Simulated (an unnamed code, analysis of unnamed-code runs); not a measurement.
# Migration in MgIn2S4 (Fd-3m): V_S hop (3.8 Å), charge +2, part 3 of 4

How high is the barrier when S changes place in MgIn2S4 (Fd-3m)? The case: V_S hop (3.8 Å), charge +2, in a cell of 56 host atoms with 1 S taken out.

unnamed code; plane-wave PAW DFT, PBEsol; nudged elastic band between two relaxed defect structures at fixed charge in a uniform background.

So far: Set-up; Relaxation of the start point, charge +2; Relaxation of the end point, charge +2.

## 4. Nudged elastic band, charge +2

3 movable images are laid between the ends on straight lines. Each image feels the true force across the path and a spring force along it. The highest image is set to climb to the top of the path.

This step: plane-wave PAW DFT, PBEsol; nudged elastic band between two relaxed defect structures at fixed charge in a uniform background.

qp2.neb/input.yaml reads:

```yaml
crystal:
  lattice:
    - [10.75817507, 0.0, 0.0]
    - [0.0, 10.75817507, 0.0]
    - [0.0, 0.0, 10.75817507]
  atoms:
    - { symbol: Mg, position: [-0.00215044, -0.00171683, 0.50113172] }
    - { symbol: Mg, position: [-0.00215484, 0.49913165, 0.00182721] }
    - { symbol: Mg, position: [0.49860003, -0.00171399, 0.00180201] }
    - { symbol: Mg, position: [0.4254527, 0.42596164, 0.57427325] }
    - { symbol: Mg, position: [0.24208572, 0.24257086, 0.75759679] }
    - { symbol: Mg, position: [0.25816907, 0.7541494, 0.2460634] }
    - { symbol: Mg, position: [0.75363651, 0.25861799, 0.24606778] }
    - { symbol: Mg, position: [0.75363597, 0.75415146, 0.7415412] }
    - { symbol: In, position: [0.12320728, 0.12370805, 0.12658142] }
    - { symbol: In, position: [0.12814063, 0.6277827, 0.6286017] }
    - { symbol: In, position: [0.62727909, 0.12865444, 0.62864852] }
    - { symbol: In, position: [0.62700404, 0.62747706, 0.09340768] }
    - { symbol: In, position: [0.37417236, 0.37468381, 0.11707795] }
    - { symbol: In, position: [0.37422916, 0.88320173, 0.62556659] }
    - { symbol: In, position: [0.88267156, 0.37473773, 0.62551341] }
    - { symbol: In, position: [0.87513609, 0.87569337, 0.12453262] }
    - { symbol: In, position: [0.3710067, 0.12856908, 0.37244749] }
    - { symbol: In, position: [0.37097348, 0.62766266, 0.87158985] }
    - { symbol: In, position: [0.87307067, 0.12372032, 0.8764734] }
    - { symbol: In, position: [0.9062715, 0.6274618, 0.37266646] }
    - { symbol: In, position: [0.12808633, 0.37143482, 0.37248862] }
    - { symbol: In, position: [0.12318717, 0.8735519, 0.87652966] }
    - { symbol: In, position: [0.62722604, 0.37149417, 0.87159635] }
    - { symbol: In, position: [0.62698979, 0.9067035, 0.37271178] }
    - { symbol: S, position: [0.38339357, 0.12819232, 0.61634588] }
    - { symbol: S, position: [0.38885936, 0.61734419, 0.11443765] }
    - { symbol: S, position: [0.88035172, 0.11671119, 0.11932025] }
    - { symbol: S, position: [0.88527539, 0.61740703, 0.61082194] }
    - { symbol: S, position: [0.36689584, 0.3673827, 0.36463401] }
    - { symbol: S, position: [0.36669111, 0.86938122, 0.8660358] }
    - { symbol: S, position: [0.86896851, 0.36723153, 0.86604143] }
    - { symbol: S, position: [0.86099311, 0.86143246, 0.3690714] }
    - { symbol: S, position: [0.36675217, 0.13412107, 0.13069427] }
    - { symbol: S, position: [0.36690893, 0.63561624, 0.63282923] }
    - { symbol: S, position: [0.8690213, 0.1342007, 0.63295115] }
    - { symbol: S, position: [0.86099162, 0.63114624, 0.13870558] }
    - { symbol: S, position: [0.11303959, 0.11356699, 0.88662426] }
    - { symbol: S, position: [0.13554963, 0.61758055, 0.38251008] }
    - { symbol: S, position: [0.61712271, 0.13598356, 0.38255162] }
    - { symbol: S, position: [0.61713575, 0.61760641, 0.86412509] }
    - { symbol: S, position: [0.3833226, 0.3837866, 0.87210746] }
    - { symbol: S, position: [0.38889173, 0.88574679, 0.38287257] }
    - { symbol: S, position: [0.88525291, 0.38934, 0.38281434] }
    - { symbol: S, position: [0.88032824, 0.88086216, 0.88351423] }
    - { symbol: S, position: [0.13361494, 0.36722804, 0.1307212] }
    - { symbol: S, position: [0.1336986, 0.86946382, 0.63303411] }
    - { symbol: S, position: [0.63508626, 0.36743439, 0.63282294] }
    - { symbol: S, position: [0.63062721, 0.86145175, 0.13871894] }
    - { symbol: S, position: [0.12929507, 0.12977543, 0.36764548] }
    - { symbol: S, position: [0.12934835, 0.63255092, 0.87030443] }
    - { symbol: S, position: [0.63202735, 0.12983801, 0.87035457] }
    - { symbol: S, position: [0.12767351, 0.38383043, 0.61633488] }
    - { symbol: S, position: [0.11617215, 0.88084445, 0.11938424] }
    - { symbol: S, position: [0.61687129, 0.3893593, 0.11445831] }
    - { symbol: S, position: [0.61686999, 0.88579015, 0.61081526] }
total_charge: 2
basis:
  ecutwfc: 420
  xc_grid: 2
hamiltonian:
  xc: pbesol
kpoints:
  mp_grid: { grid: [1, 1, 1] }
scf:
  occupations: { method: fixed }
  max_iter: 150
output:
  forces: true
neb:
  images: 3
  f_tol: 0.03
  climbing: true
  initial_path: linear
  max_iterations: 45
  order_check: false
  final_atoms:
    - { symbol: Mg, position: [0.00849662, -0.00656767, 0.50834599] }
    - { symbol: Mg, position: [-0.00732259, 0.50504575, -0.00333397] }
[... 4 atom lines left out ...]
    - { symbol: Mg, position: [0.82497211, 0.17693768, 0.32483251] }
[... 4 atom lines left out ...]
    - { symbol: In, position: [0.62365179, 0.65757497, 0.1233921] }
    - { symbol: In, position: [0.34438805, 0.37834726, 0.12353553] }
[... 6 atom lines left out ...]
    - { symbol: In, position: [0.87632911, 0.63379069, 0.37623044] }
[... 2 atom lines left out ...]
    - { symbol: In, position: [0.6235603, 0.37825237, 0.84421777] }
[... 2 atom lines left out ...]
    - { symbol: S, position: [0.38976782, 0.61219954, 0.11983323] }
[... 2 atom lines left out ...]
    - { symbol: S, position: [0.36553666, 0.36818409, 0.36167011] }
[... 6 atom lines left out ...]
    - { symbol: S, position: [0.86177792, 0.63637554, 0.13355458] }
[... 3 atom lines left out ...]
    - { symbol: S, position: [0.61996522, 0.61215868, 0.88954688] }
[... 2 atom lines left out ...]
    - { symbol: S, position: [0.8837592, 0.38633848, 0.38368307] }
[... 4 atom lines left out ...]
    - { symbol: S, position: [0.6335452, 0.88683783, 0.13333864] }
[... 5 atom lines left out ...]
    - { symbol: S, position: [0.6337073, 0.63636746, 0.3615615] }
    - { symbol: S, position: [0.61867633, 0.88065932, 0.62107973] }
```

The run is started by

```console
$ dft run input.yaml --threads 4 --pin off --max-ram 7536MiB --backend cpu --events-out ev --progress --plain --runs-dir out
```

Numbers of over 12 decimals in the logs are rounded to 6 here.

Log:

```text
[...]
Warning: neb: disabling space-group detection — the band's intermediate images generally break the endpoint symmetry, so no spatial operation reduces the k-mesh or symmetrises the density, except that a semilocal band can use its path's symmetry ahead of [...]
[...]
parallel-image band execution: 3 concurrent image workers
NEB image 0
Crystal: 55 atoms, lattice volume = 1245.133 Å³
Basis set: ecut = 420 eV, 24303 PW (Γ), exchange–correlation on 144×144×144 points (8 copies of the dense FFT grid, shifted against one another)
Bands: 291, of which v1, the nominal top of the filled ones, is band 236 counted from 1 (235 counted from 0)
Symmetry: 1 space group operations
k-points: 1
[...]
SCF iter   1: F=—  HF=-131193.341804 eV  |F-HF|=—  |Δ(HF+E_count)|=         —  Δρ=7.20e-3  dr2=1.38e0  ethr=1.77e-3  ⟨swp⟩=5.0  Hψ=823  notcnv=0  defer=53
[...]
SCF iter  10: F=-131192.898662 eV  HF=-131192.898662 eV  |F-HF|=1.82e-8  |Δ(HF+E_count)|=   1.85e-7  Δρ=6.49e-7  dr2=1.02e-8  ethr=2.12e-11  ⟨swp⟩=4.0  Hψ=827  notcnv=0
SCF 1 converged in 10 iterations: F = -131192.898662 eV  dr2 = 1.02e-8
[...]
NSCF: frozen V_eff on 1 k-points
NEB image 4
SCF iter   1: F=—  HF=-131193.341148 eV  |F-HF|=—  |Δ(HF+E_count)|=         —  Δρ=7.20e-3  dr2=1.38e0  ethr=1.77e-3  ⟨swp⟩=5.0  Hψ=821  notcnv=0  defer=53
[...]
SCF iter  10: F=-131192.898809 eV  HF=-131192.898809 eV  |F-HF|=1.83e-8  |Δ(HF+E_count)|=   1.85e-7  Δρ=6.54e-7  dr2=1.03e-8  ethr=2.12e-11  ⟨swp⟩=4.0  Hψ=811  notcnv=0
SCF 2 converged in 10 iterations: F = -131192.898809 eV  dr2 = 1.03e-8
[...]
NEB end point (image 0): max|allowed force component| = 1.401e-2 eV/Å (the criterion of neb.relax_end_points is 1.000e-2)
NEB end point (image 4): max|allowed force component| = 6.064e-3 eV/Å (the criterion of neb.relax_end_points is 1.000e-2)
NEB image 1
SCF iter   1: F=—  HF=-131191.345932 eV  |F-HF|=—  |Δ(HF+E_count)|=         —  Δρ=7.27e-3  dr2=1.36e0  ethr=1.77e-3  ⟨swp⟩=5.0  Hψ=826  notcnv=0  defer=53
[...]
SCF iter  10: F=-131190.905298 eV  HF=-131190.905298 eV  |F-HF|=2.44e-8  |Δ(HF+E_count)|=   3.06e-7  Δρ=7.73e-7  dr2=1.63e-8  ethr=2.12e-11  ⟨swp⟩=4.0  Hψ=861  notcnv=0
SCF 3 converged in 10 iterations: F = -131190.905298 eV  dr2 = 1.63e-8
NEB image 2
SCF iter   1: F=—  HF=-131189.115438 eV  |F-HF|=—  |Δ(HF+E_count)|=         —  Δρ=7.57e-3  dr2=1.48e0  ethr=1.77e-3  ⟨swp⟩=5.0  Hψ=950  notcnv=0  defer=52
[...]
SCF iter  10: F=-131188.646093 eV  HF=-131188.646093 eV  |F-HF|=3.49e-9  |Δ(HF+E_count)|=   1.23e-7  Δρ=8.77e-7  dr2=2.48e-8  ethr=2.12e-11  ⟨swp⟩=4.0  Hψ=797  notcnv=0
SCF 4 converged in 10 iterations: F = -131188.646093 eV  dr2 = 2.48e-8
NEB image 3
SCF iter   1: F=—  HF=-131191.346026 eV  |F-HF|=—  |Δ(HF+E_count)|=         —  Δρ=7.27e-3  dr2=1.36e0  ethr=1.77e-3  ⟨swp⟩=5.0  Hψ=826  notcnv=0  defer=53
[...]
SCF iter  10: F=-131190.905625 eV  HF=-131190.905625 eV  |F-HF|=2.40e-8  |Δ(HF+E_count)|=   3.05e-7  Δρ=7.81e-7  dr2=1.67e-8  ethr=2.12e-11  ⟨swp⟩=4.0  Hψ=853  notcnv=0
SCF 5 converged in 10 iterations: F = -131190.905625 eV  dr2 = 1.67e-8
NEB iter   1: max|band force component| = 8.413e0 eV/Å  barrier→ = 4.2526 eV  barrier← = 4.2527 eV  Δτ_max = 0.1980 Å  (50 SCF iters)
NEB image 1
[...]
SCF iter   9: F=-131192.012590 eV  HF=-131192.012590 eV  |F-HF|=2.05e-8  |Δ(HF+E_count)|=   1.99e-7  Δρ=1.08e-6  dr2=3.15e-8  ethr=2.12e-11  ⟨swp⟩=4.0  Hψ=869  notcnv=0
SCF 6 converged in 9 iterations: F = -131192.012590 eV  dr2 = 3.15e-8
NEB image 2
[...]
SCF iter   9: F=-131190.565301 eV  HF=-131190.565301 eV  |F-HF|=2.48e-8  |Δ(HF+E_count)|=   1.66e-7  Δρ=1.41e-6  dr2=5.61e-8  ethr=2.12e-11  ⟨swp⟩=4.0  Hψ=870  notcnv=0
SCF 7 converged in 9 iterations: F = -131190.565301 eV  dr2 = 5.61e-8
NEB image 3
[...]
SCF iter   9: F=-131192.010309 eV  HF=-131192.010309 eV  |F-HF|=2.08e-8  |Δ(HF+E_count)|=   2.01e-7  Δρ=1.08e-6  dr2=3.15e-8  ethr=2.12e-11  ⟨swp⟩=4.0  Hψ=869  notcnv=0
SCF 8 converged in 9 iterations: F = -131192.010309 eV  dr2 = 3.15e-8
NEB iter   2: max|band force component| = 3.005e0 eV/Å  barrier→ = 2.3334 eV  barrier← = 2.3335 eV  Δτ_max = 0.2000 Å  (27 SCF iters)
NEB image 1
[...]
SCF iter   9: F=-131192.332296 eV  HF=-131192.332296 eV  |F-HF|=7.33e-8  |Δ(HF+E_count)|=   6.68e-7  Δρ=1.38e-6  dr2=5.70e-8  ethr=2.12e-11  ⟨swp⟩=4.0  Hψ=869  notcnv=0
SCF 9 converged in 9 iterations: F = -131192.332296 eV  dr2 = 5.70e-8
NEB image 2
[...]
SCF iter   8: F=-131191.239176 eV  HF=-131191.239176 eV  |F-HF|=1.15e-8  |Δ(HF+E_count)|=   1.47e-7  Δρ=1.38e-6  dr2=4.93e-8  ethr=2.12e-11  ⟨swp⟩=3.0  Hψ=1092  notcnv=0
SCF 10 converged in 8 iterations: F = -131191.239176 eV  dr2 = 4.93e-8
NEB image 3
[...]
SCF iter   9: F=-131192.331148 eV  HF=-131192.331148 eV  |F-HF|=6.90e-8  |Δ(HF+E_count)|=   6.74e-7  Δρ=1.44e-6  dr2=5.94e-8  ethr=2.12e-11  ⟨swp⟩=4.0  Hψ=874  notcnv=0
SCF 11 converged in 9 iterations: F = -131192.331148 eV  dr2 = 5.94e-8
NEB iter   3: max|band force component| = 1.461e0 eV/Å  barrier→ = 1.6595 eV  barrier← = 1.6596 eV  Δτ_max = 0.1898 Å  (26 SCF iters)
[... from here on, the SCF cycles and remarks between the steps are left out ...]
NEB iter   4: max|band force component| = 5.126e-1 eV/Å  barrier→ = 1.2139 eV  barrier← = 1.2140 eV  Δτ_max = 0.1920 Å  (27 SCF iters)
NEB iter   5: max|band force component| = 3.888e-1 eV/Å  barrier→ = 0.9279 eV  barrier← = 0.9280 eV  CI = image 2  Δτ_max = 0.1933 Å  (25 SCF iters)
NEB iter   6: max|band force component| = 2.490e-1 eV/Å  barrier→ = 0.7681 eV  barrier← = 0.7682 eV  CI = image 2  Δτ_max = 0.1011 Å  (24 SCF iters)
NEB iter   7: max|band force component| = 1.673e-1 eV/Å  barrier→ = 0.7024 eV  barrier← = 0.7026 eV  CI = image 2  Δτ_max = 0.0278 Å  (22 SCF iters)
NEB iter   8: max|band force component| = 1.174e-1 eV/Å  barrier→ = 0.6816 eV  barrier← = 0.6817 eV  CI = image 2  Δτ_max = 0.0490 Å  (18 SCF iters)
NEB iter   9: max|band force component| = 8.268e-2 eV/Å  barrier→ = 0.6763 eV  barrier← = 0.6764 eV  CI = image 2  Δτ_max = 0.0684 Å  (20 SCF iters)
NEB iter  10: max|band force component| = 2.022e-1 eV/Å  barrier→ = 0.6785 eV  barrier← = 0.6787 eV  CI = image 2  Δτ_max = 0.0343 Å  (19 SCF iters)
NEB iter  11: max|band force component| = 8.554e-2 eV/Å  barrier→ = 0.6744 eV  barrier← = 0.6746 eV  CI = image 2  Δτ_max = 0.0217 Å  (17 SCF iters)
NEB iter  12: max|band force component| = 2.434e-2 eV/Å  barrier→ = 0.6734 eV  barrier← = 0.6736 eV  CI = image 2  Δτ_max = 0.0122 Å  (18 SCF iters)
NEB iter  13: max|band force component| = 4.545e-2 eV/Å  barrier→ = 0.6730 eV  barrier← = 0.6731 eV  CI = image 2  Δτ_max = 0.0086 Å  (6 SCF iters)
NEB image 1
[...]
SCF iter   5: F=-131192.438584 eV  HF=-131192.438584 eV  |F-HF|=1.12e-8  |Δ(HF+E_count)|=   5.07e-8  Δρ=1.15e-6  dr2=3.21e-8  ethr=2.12e-11  ⟨swp⟩=4.0  Hψ=828  notcnv=0
SCF 40 converged in 5 iterations: F = -131192.438584 eV  dr2 = 3.21e-8
NEB image 2
[...]
SCF iter   5: F=-131192.225894 eV  HF=-131192.225894 eV  |F-HF|=1.11e-9  |Δ(HF+E_count)|=   2.08e-8  Δρ=1.10e-6  dr2=2.83e-8  ethr=2.12e-11  ⟨swp⟩=4.0  Hψ=834  notcnv=0
SCF 41 converged in 5 iterations: F = -131192.225894 eV  dr2 = 2.83e-8
NEB image 3
[...]
SCF iter   5: F=-131192.437232 eV  HF=-131192.437232 eV  |F-HF|=3.67e-9  |Δ(HF+E_count)|=   7.97e-9  Δρ=8.37e-7  dr2=1.77e-8  ethr=2.12e-11  ⟨swp⟩=4.0  Hψ=817  notcnv=0
SCF 42 converged in 5 iterations: F = -131192.437232 eV  dr2 = 1.77e-8
NEB image 1
[...]
NEB image 3
[...]
NEB image 2
[...]
the band table was solved once a step of the walk had ended and its energy, with any forces and stress, was formed, with the checks that follow a solve (1318 applications of the Hamiltonian). They found nothing against the state; [...]
NEB iter  14: max|band force component| = 1.222e-2 eV/Å  barrier→ = 0.6728 eV  barrier← = 0.6729 eV  CI = image 2  Δτ_max = 0.0000 Å  (15 SCF iters)
SCF converged after 5 iterations
Free energy (F): -131192.225894 eV
[...]
Internal energy: -131192.225894 eV  (E = F + TS)
E sigma→0 (E₀):  -131192.225894 eV
Fermi energy:    5.853318 eV
[...]
--- Forces (eV/Å), atoms counted from 1 ---
  atom   1  Mg    -0.00080043     0.00245195    -0.00146184
  atom   2  Mg     0.00544922    -0.00211439    -0.00297864
  [... 4 atoms left out ...]
  atom   7  Mg    -0.00714716     0.00033310    -0.00775486
  [... 4 atoms left out ...]
  atom  12  In    -0.00022516     0.00272994    -0.00192714
  atom  13  In     0.00028368     0.00595866    -0.00536770
  [... 6 atoms left out ...]
  atom  20  In     0.00175403     0.00374840    -0.00747756
  [... 5 atoms left out ...]
  atom  26  S      0.00208055    -0.00446435    -0.00337437
  [... 2 atoms left out ...]
  atom  29  S     -0.00795672     0.00185030    -0.00243187
  [... 6 atoms left out ...]
  atom  36  S     -0.00149716     0.00218528     0.00520559
  [... 6 atoms left out ...]
  atom  43  S      0.01165572     0.00680862     0.00365733
  [... 4 atoms left out ...]
  atom  48  S      0.00286831    -0.00133117     0.00317734
  [... 5 atoms left out ...]
  atom  54  S      0.00304604    -0.00981624    -0.00013477
  [... 1 atom left out ...]
  max |Σ_I F_I| component: 1.96e-5 eV/Å
--- Band table (eV) ---
[...]
this run last wrote the band of iteration 14 to <dir>; this run last wrote the band within `neb.f_tol` of iteration 12 to <dir>
--- NEB band (5 images, 14 band iterations, 314 SCF iterations) ---
  forward barrier  = 0.672768 eV
  backward barrier = 0.672915 eV
  climbing image's point = of an order that was not read
  energies are F+E_penalty+E_count in eV, relative to image 0
  image     s (Å)  Δ vs image 0  max|band force component| (eV/Å)
      0    0.0000      0.000000                                 —
      1    1.3880      0.460078                          4.722e-3
  *   2    2.7760      0.672768                          1.222e-2
      3    4.1631      0.461430                          5.482e-3
      4    5.5503     -0.000147                                 —
  climbing-image geometry (image 2):
  cell:  # Å, volume = 1245.1332 Å³
    - [10.75817507, 0.0, 0.0]
    - [0.0, 10.75817507, 0.0]
    - [0.0, 0.0, 10.75817507]
  atoms:
    - { symbol: Mg, position: [-0.005072, -0.004982, 0.504548] }
    - { symbol: Mg, position: [-0.000748, 0.503296, -0.003574] }
    - { symbol: Mg, position: [0.495213, 0.003475, 0.000899] }
    - { symbol: Mg, position: [0.500949, 0.493749, 0.478813] }
    - { symbol: Mg, position: [0.255753, 0.246457, 0.755993] }
    - { symbol: Mg, position: [0.251381, 0.754636, 0.247635] }
    - { symbol: Mg, position: [0.749819, 0.271994, 0.257230] }
    - { symbol: Mg, position: [0.755377, 0.750087, 0.747555] }
    - { symbol: In, position: [0.120863, 0.128275, 0.124350] }
    - { symbol: In, position: [0.129823, 0.626549, 0.622721] }
    - { symbol: In, position: [0.625323, 0.125165, 0.625766] }
    - { symbol: In, position: [0.625324, 0.635121, 0.115835] }
    - { symbol: In, position: [0.350671, 0.385122, 0.132998] }
    - { symbol: In, position: [0.378497, 0.872880, 0.625631] }
    - { symbol: In, position: [0.880716, 0.377106, 0.632604] }
    - { symbol: In, position: [0.877153, 0.880800, 0.125742] }
    - { symbol: In, position: [0.369859, 0.118360, 0.373948] }
    - { symbol: In, position: [0.373458, 0.625194, 0.870200] }
    - { symbol: In, position: [0.872152, 0.125369, 0.878025] }
    - { symbol: In, position: [0.900131, 0.618213, 0.365945] }
    - { symbol: In, position: [0.125230, 0.361137, 0.389801] }
    - { symbol: In, position: [0.125328, 0.876908, 0.874018] }
    - { symbol: In, position: [0.619487, 0.377578, 0.847013] }
    - { symbol: In, position: [0.631126, 0.903978, 0.373340] }
    - { symbol: S, position: [0.384597, 0.115373, 0.616593] }
    - { symbol: S, position: [0.381319, 0.619725, 0.113420] }
    - { symbol: S, position: [0.874210, 0.124206, 0.121273] }
    - { symbol: S, position: [0.881649, 0.618041, 0.608292] }
    - { symbol: S, position: [0.354996, 0.359648, 0.369765] }
    - { symbol: S, position: [0.369044, 0.866448, 0.867172] }
    - { symbol: S, position: [0.856905, 0.369508, 0.874262] }
    - { symbol: S, position: [0.861991, 0.857294, 0.368544] }
    - { symbol: S, position: [0.368991, 0.142727, 0.133037] }
    - { symbol: S, position: [0.376437, 0.629678, 0.626800] }
    - { symbol: S, position: [0.866048, 0.134435, 0.635550] }
    - { symbol: S, position: [0.869279, 0.637566, 0.131320] }
    - { symbol: S, position: [0.114937, 0.118711, 0.883736] }
    - { symbol: S, position: [0.132219, 0.614382, 0.382871] }
    - { symbol: S, position: [0.615791, 0.133417, 0.380951] }
    - { symbol: S, position: [0.619567, 0.614341, 0.883161] }
    - { symbol: S, position: [0.388684, 0.382432, 0.893770] }
    - { symbol: S, position: [0.393734, 0.876712, 0.381476] }
    - { symbol: S, position: [0.895470, 0.381393, 0.391232] }
    - { symbol: S, position: [0.881597, 0.883818, 0.884514] }
    - { symbol: S, position: [0.118527, 0.368098, 0.136601] }
    - { symbol: S, position: [0.135707, 0.867180, 0.632225] }
    - { symbol: S, position: [0.634875, 0.369997, 0.617603] }
    - { symbol: S, position: [0.631049, 0.867810, 0.136590] }
    - { symbol: S, position: [0.129420, 0.120508, 0.367729] }
    - { symbol: S, position: [0.132742, 0.633477, 0.863532] }
    - { symbol: S, position: [0.629232, 0.137723, 0.869467] }
    - { symbol: S, position: [0.121139, 0.383176, 0.630454] }
    - { symbol: S, position: [0.117853, 0.887439, 0.117434] }
    - { symbol: S, position: [0.625107, 0.473250, 0.277520] }
    - { symbol: S, position: [0.621417, 0.881444, 0.613167] }
```

It took 2.8 min on 4 threads of Intel Xeon 6975P-C (Granite Rapids), shared host; peak memory 3.4 GiB; 8.5 min of CPU time.

Reading the cycles: dr2 is the Hartree energy of the density residual (eV), the measure of convergence; HF is the Harris–Foulkes estimate of the energy, which meets the free energy F at convergence.

Images along the path:

| image | path (Å) | energy (eV) | S54: x, y, z (Å) |
| --- | --- | --- | --- |
| 0 | 0.000 | 0.0000 | 6.636, 4.189, 1.231 |
| 1 | 1.388 | 0.4601 | 6.534, 4.507, 2.014 |
| 2 | 2.776 | 0.6728 | 6.725, 5.091, 2.986 |
| 3 | 4.163 | 0.4614 | 6.921, 6.058, 3.569 |
| 4 | 5.550 | -0.0001 | 6.818, 6.846, 3.890 |

Numbers from this step:

```yaml
free_energy: -131192.2259 eV
barrier_forward: 0.6728 eV
barrier_backward: 0.6729 eV
end_less_start: -1.47e-4 eV
hop_length: 3.763 Å
```

Track of the atom that was set to move:

| image | x (Å) | y (Å) | z (Å) | nearest neighbour | distance (Å) |
| --- | --- | --- | --- | --- | --- |
| 0 | 6.636 | 4.189 | 1.231 | Mg | 2.479 |
| 1 | 6.534 | 4.507 | 2.014 | Mg | 2.428 |
| 2 | 6.725 | 5.091 | 2.986 | In | 2.461 |
| 3 | 6.921 | 6.058 | 3.569 | Mg | 2.429 |
| 4 | 6.818 | 6.846 | 3.89 | Mg | 2.48 |

The band met its tolerance of 0.03 eV/Å after 14 iterations, with image 2 on top (the start counts as 0). S54, which moves farthest between the ends, has 1 Mg at 2.48 Å and 3 In at 2.57 to 2.62 Å nearest at the start and 1 In at 2.46 Å and 2 Mg at 2.55 Å at the top. In at least one step between neighbouring images a covalent bond changes partner or an atom goes far. The images sample such a step coarsely, so the top may lie higher.

[end of part 3 of 4]

[Logs are printed without paths, hosts, clocks, repeated set-up lines and the standing remarks that a program may print on its own settings, such as how far it seeks lower states.]

[Hosts, paths, dates, database ids (printed as entryN), source tags and the programs' standing remarks are cut or masked in the printed files.]
